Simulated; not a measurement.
# The vacancy V_S (site 1) in SrAl2S4 (Cccm) at charge +1, part 2 of 2

Wanted: the geometry of V_S (site 1) at charge +1 in SrAl2S4 (Cccm), and the states that it brings. We take a cell of 56 host atoms with 1 S taken out.

Plane-wave PAW DFT, PBEsol; relaxation and single points of a defect supercell at fixed charge in a uniform background.

So far: Starting point; Relaxing the atoms, PBEsol.

**3. Single point on the relaxed structure**

Level of this step: plane-wave PAW DFT, PBEsol; single point of a charged defect supercell on the structure relaxed with PBEsol.

The relaxed structure is kept and the sampling changed to a 2×2×2 shifted mesh. This run also reports how far each state near the gap is spread, and the spin density at the nuclei.

The sampling is now a 2×2×2 shifted mesh.

File qp1_M1.point/input.yaml:

```yaml
crystal:
  checkpoint: "../qp1_M1.relax.run"
  host: checkpoint
total_charge: 1
basis:
  ecutwfc: 420
  xc_grid: 2
hamiltonian:
  xc: pbesol
kpoints:
  mp_grid: { grid: [2, 2, 2], shift: [0.5, 0.5, 0.5] }
magnetization:
  spin_polarized: true
  initial_magnetization: 1
  spin_locking: { lock_magnetization: hard }
scf:
  occupations: { method: fermi_dirac, width: 0.01 }
  max_iter: 100
output:
  forces: true
  eigenvalues: true
  charged_corrections:
    epsilon: [5.15, 4.65, 4.64]
    static_epsilon: [9.32, 8.46, 7.92]
    defect_position: [0.322457, 0.677543, 0.588355]
  eigenstates: { localisation: true }
  populations: true
  efg: {}
checkpoint:
  read: "../qp1_M1.relax.run"
  write: "../qp1_M1.point.run"
  compress: false
  write_wavefunctions: false
  write_every: 100000
```

Launch:

```console
> dft run input.yaml --threads 4 --pin off --max-ram 6594MiB --backend cpu --events-out ev --progress --plain --runs-dir out
```

Numbers of over 12 decimals in the logs are rounded to 6 here.

The log of the run:

```text
[...]
crystal.checkpoint: the structure is that of <dir>, a `relax` run, at its step 16: its result, under pbesol at a charge of 1 e; 55 atoms read, 0 with a starting moment; crystal.structure_sha256 for this input is
Sr: output.efg is read without spin–orbit coupling, which moves field gradients at and beside such atoms by some per cent and up to a factor of two; PAW files take it under magnetization.noncollinear and magnetization.spin_orbit
[...]
Crystal: 55 atoms, lattice volume = 1277.713 Å³
Basis set: ecut = 420 eV, 24919 PW (Γ), exchange–correlation on 200×162×160 points (8 copies of the dense FFT grid, shifted against one another)
Bands: 212, of which v1, the nominal top of the filled ones, is band 157 counted from 1 (156 counted from 0)
Symmetry: 1 space group operations
[...]
k-points: 4 of 8 (time reversal used)
[...]
Starting moments: Σ|m| = 1 μB on 55 of 55 sites; this step starts from the density that it was given
[...]
iter 1 solved again at ethr=1.04e-6 eV; its pass at ethr=3.10e-3 eV (dr2=3.27e-3 eV) is discarded
[...]
SCF iter   7: F=-63847.138321 eV  HF=-63847.138321 eV  |F-HF|=8.45e-9  |Δ(HF+E_count)|=   1.68e-7  Δρ=3.22e-7 (↑3.22e-7 ↓3.22e-7)  dr2=1.06e-8  dr2_m=8.36e-11  M=1.000 μB ∫|m|=1.031 μB  ethr=2.42e-11  ⟨swp⟩=4.4  Hψ=4974  notcnv=0
SCF 1 converged in 7 iterations: F = -63847.138321 eV  dr2 = 1.06e-8
[...]
SCF converged after 7 iterations
Stability checked in part: among states of this total moment the steps that led to this state did not find it unstable. No probe was made; neither looks for a lower state of another moment (fixed_total_moment; see scf.lower_state_search)
Magnetization: 1.0000 μB (157.0000 up, 156.0000 down)
Absolute magnetization: 1.0337 μB (∫|ρ↑−ρ↓|, with the PAW one-centre terms)
[...]
Per-site moments (μB) at R_I (Å): [(0.000521357, 1.256549), (0.00458399, 1.235898), (0.0002682, 1.261717), [... 52 left out ...]
Free energy (F): -63847.138321 eV
[...]
Internal energy: -63847.138321 eV  (E = F + TS)
E sigma→0 (E₀):  -63847.138321 eV
Fermi energy:    6.279186 (↑ 6.799989, ↓ 5.551820) eV
[...]
--- Forces (eV/Å), atoms counted from 1 ---
  atom   1  Sr     0.00469397     0.00362574     0.00203104
  atom   2  Sr    -0.00674064    -0.00701353     0.00868668
  [... 3 atoms left out ...]
  atom   6  Sr    -0.00633754    -0.00663310    -0.00896087
  [... 3 atoms left out ...]
  atom  10  Al    -0.02916193     0.00426222     0.00163370
  [... 1 atom left out ...]
  atom  12  Al    -0.00502685    -0.01455674    -0.00094241
  atom  13  Al     0.01550763     0.04251134     0.00020687
  [... 14 atoms left out ...]
  atom  28  S     -0.00905791    -0.00971485    -0.00166301
  atom  29  S     -0.01786531     0.01444060    -0.00026394
  atom  30  S      0.00714667    -0.00993371    -0.00000147
  [... 15 atoms left out ...]
  atom  46  S     -0.02190565    -0.01292211     0.03436842
  [... 5 atoms left out ...]
  atom  52  S     -0.02311045    -0.01271571    -0.03443570
  [... 3 atoms left out ...]
  max |Σ_I F_I| component: 2.52e-5 eV/Å
--- PAW observables at the nuclei: V_zz in 10²¹ V/m², potentials from the cell's mean, atoms counted from 1 ---
  [... 2 lines on atoms farther from the defect left out ...]
  atom   2  Sr V_zz =    +4.339480   η = 0.8332   by run symmetry: allowed
            electrostatic potential = -5505.810238 V   contact ρ = 400380.478919 e/Å³   contact ρ_s (e/Å³): all electrons +0.069269, valence +0.068957
  [... 6 lines on atoms farther from the defect left out ...]
  atom   6  Sr V_zz =    +4.336323   η = 0.8343   by run symmetry: allowed
[...]
atom  10  Al V_zz =    +3.900474   η = 0.5691   by run symmetry: allowed
[...]
atom  12  Al V_zz =    +3.191135   η = 0.5036   by run symmetry: allowed
[...]
atom  13  Al V_zz =    +0.955359   η = 0.5823   by run symmetry: allowed
[...]
atom  28  S  V_zz =    -6.649143   η = 0.7148   by run symmetry: allowed
[...]
atom  29  S  V_zz =    -5.360671   η = 0.5312   by run symmetry: allowed
[...]
atom  30  S  V_zz =    -6.102027   η = 0.3236   by run symmetry: allowed
[...]
atom  46  S  V_zz =    -4.710893   η = 0.9493   by run symmetry: allowed
[...]
atom  52  S  V_zz =    -4.710330   η = 0.9493   by run symmetry: allowed
[...]
F Makov-Payne    = n/a  (the rows are of the electrons' constant alone; dft place-levels tells what screens the charge)
[...]
--- Band table (eV; the first three rows and the last of 8) ---
[...]
[... further k-points left out ...]
--- Löwdin populations: 55 sites ---
  site symbol       q [e]    m [muB]
     0     Sr      8.3231     0.0034
     1     Sr      8.3214     0.0107
  [... 3 atoms left out ...]
     5     Sr      8.3214     0.0107
  [... 3 atoms left out ...]
     9     Al      2.4249     0.0041
  [... 1 atom left out ...]
    11     Al      2.4316     0.0063
    12     Al      2.7165     0.7073
  [... 14 atoms left out ...]
    27      S      6.5326     0.0663
    28      S      6.5992     0.0015
    29      S      6.5335     0.0025
  [... 15 atoms left out ...]
    45      S      6.5535     0.0393
  [... 5 atoms left out ...]
    51      S      6.5535     0.0393
  [... 3 atoms left out ...]
  spilling = 0.012260 (of n_electrons = 313.000000)
```

Wall time 49 s (4 threads of AMD EPYC 9R45, shared host); peak memory 5.3 GiB; 3 min of CPU time.

Under PBEsol at a 2×2×2 shifted mesh the largest force component on this structure is 0.04 eV/Å.

States next to the filling edge at the first k-point, on the run's own zero (eigenstates.tsv). The participation number counts the atoms that a state is spread over, of 55; bands count from 0.

```csv
spin,band,energy (eV),occupation,participation,largest share on,share
down,150,3.917,1.00,24.7,S40,0.07
down,151,4.004,1.00,18.5,S26,0.10
down,152,4.047,1.00,35.3,S54,0.04
down,153,4.141,1.00,25.2,S42,0.07
down,154,4.164,1.00,23.9,S52,0.07
down,155,4.231,1.00,20.0,S39,0.07
down,156,6.849,0.00,4.2,Al13,0.47
down,157,7.905,0.00,11.6,Al12,0.18
down,158,8.252,0.00,41.3,Sr6,0.06
down,159,8.286,0.00,37.3,Al15,0.06
down,160,8.379,0.00,46.4,Al10,0.04
up,151,3.992,1.00,19.3,S26,0.10
up,152,4.042,1.00,35.4,S54,0.04
up,153,4.139,1.00,25.9,S42,0.07
up,154,4.156,1.00,25.6,S52,0.07
up,155,4.230,1.00,19.9,S39,0.07
up,156,5.693,1.00,3.5,Al13,0.52
up,157,7.878,0.00,12.0,Al12,0.17
up,158,8.225,0.00,38.0,Al10,0.06
up,159,8.249,0.00,40.4,Sr2,0.06
up,160,8.350,0.00,46.4,Al10,0.04
up,161,8.404,0.00,46.9,Al18,0.04
```

Under PBEsol at the first k-point of a 2×2×2 shifted mesh, the highest filled state is spin up, spread over 3 of 55 atoms, and the lowest empty one, 1.16 eV above it, is spin down, spread over 4 of 55 atoms.

Valence electrons by atom (Löwdin), nearest atoms first, with the excess over far atoms of the same element, which can also hold differences between inequivalent host sites (the log counts sites from 0):

```
atom  distance from the centre (Å)  electrons  excess
Al13                          2.03      2.716   0.271
 Sr6                          3.13      8.321   0.006
 Sr2                          3.13      8.321   0.005
 S29                          3.15      6.599   0.041
 S28                          3.37      6.533  -0.025
Al10                          3.41      2.425  -0.021
 S30                          3.71      6.533  -0.024
Al12                          3.76      2.432  -0.014
```

The largest moments in the atoms' spheres: Al13 0.14, S28 0.04, S52 0.03, S46 0.03, Sr6 0.00, Sr2 0.00 μB.

Contact couplings A = (2/3) μ0 ge μB gN μN ρs / (2S h), for each element's most abundant magnetic isotope:

| atom | isotope | distance from the centre (Å) | contact spin density (e/Å³) | A (MHz) |
| --- | --- | --- | --- | --- |
| Al13 | 27Al | 2.03 | 4.94 | 852.4 |
| Al15 | 27Al | 5.91 | 0.0661 | 11.4 |
| S28 | 33S | 3.37 | 0.221 | 11.2 |
| S52 | 33S | 3.82 | 0.205 | 10.4 |
| S46 | 33S | 3.82 | 0.204 | 10.4 |
| Al10 | 27Al | 3.41 | 0.0443 | 7.6 |
| S30 | 33S | 3.71 | 0.116 | 5.9 |
| Al11 | 27Al | 4.83 | 0.0337 | 5.8 |
| Al9 | 27Al | 5.39 | 0.0333 | 5.8 |
| Al12 | 27Al | 3.76 | 0.0331 | 5.7 |

From the caveats of place-levels on the PBEsol run of this state at a 2×2×2 shifted mesh, each cut to its opening words:

- charge +1 (1 μB): how wide its charge is, is not read beside other atoms or cores, and a band state would take no correction
- charge +1 (1 μB): its alignment with the host at atomic sites is doubtful: the mean over the far sites moves by -0.1028 eV from their farther parts to their nearer, more than [...]
- charge +1 (1 μB): the far atoms show a dipole or second moment of the defect's charge, for which the correction takes or leaves out 0.486 eV: further moments aren't read, and [...]
- charge +1 (1 μB): its displacements don't fall off away from the defect: farther atoms stand 0.062 Å off the host's places

**4. Summary of results**

| Quantity | Value |
| --- | --- |
| charge | +1 |
| total moment | 1.00 μB, locked in the input |
| energy gained in the first finished relaxation of this state as set up | 1.15 eV, from the randomly displaced start |
| largest displacement from the ideal sites | 1.13 Å |
| atoms nearest to the centre | Al 2.03, Sr 3.13, Sr 3.13, S 3.15, S 3.37, Al 3.41 Å |
| correction by place-levels, image charge and alignment (PBEsol) | 0.01 eV |
| highest filled state at the first k-point | spin up, spread over 3 of 55 atoms |
| lowest empty state at the first k-point | 1.16 eV above it, spin down, spread over 4 of 55 atoms |
| largest contact hyperfine coupling | 852 MHz (27Al, Al13) |

**Reading.** At charge +1 the cell relaxes by 1.15 eV from its start (a figure that depends in part on that start) in its first finished relaxation; after the last one (PBEsol) atoms stand up to 1.13 Å from the ideal sites; at the first k-point the highest filled state is spread over 3 of 55 atoms and the lowest empty one lies 1.16 eV above it. place-levels (PBEsol) holds charge +1 at 1 μB, and puts (+2/+1) at 1.22 eV and (+1/0) at 1.35 eV above the valence top, with a gap of 3.80 eV. The energy fell by 1.152 eV from the randomly displaced start; against the sites as typed, Al10 ends farthest off, by 1.13 Å, once the mean shift is taken out. Limits: PBEsol makes the gap too small and tends to spread out bound carriers.

[Logs are printed without paths, hosts, clocks, repeated set-up lines and the standing remarks that a program may print on its own settings, such as how far it seeks lower states.]

[Hosts, paths, dates, database ids (printed as entryN), source tags and the programs' standing remarks are cut or masked in the printed files.]

[A defect's name tells the site on which it was built; relaxed atoms can leave that site.]

[For some hosts the program warned that the k-mesh of the response run may be too coarse for force constants and the static dielectric constant; such warnings are not shown here.]
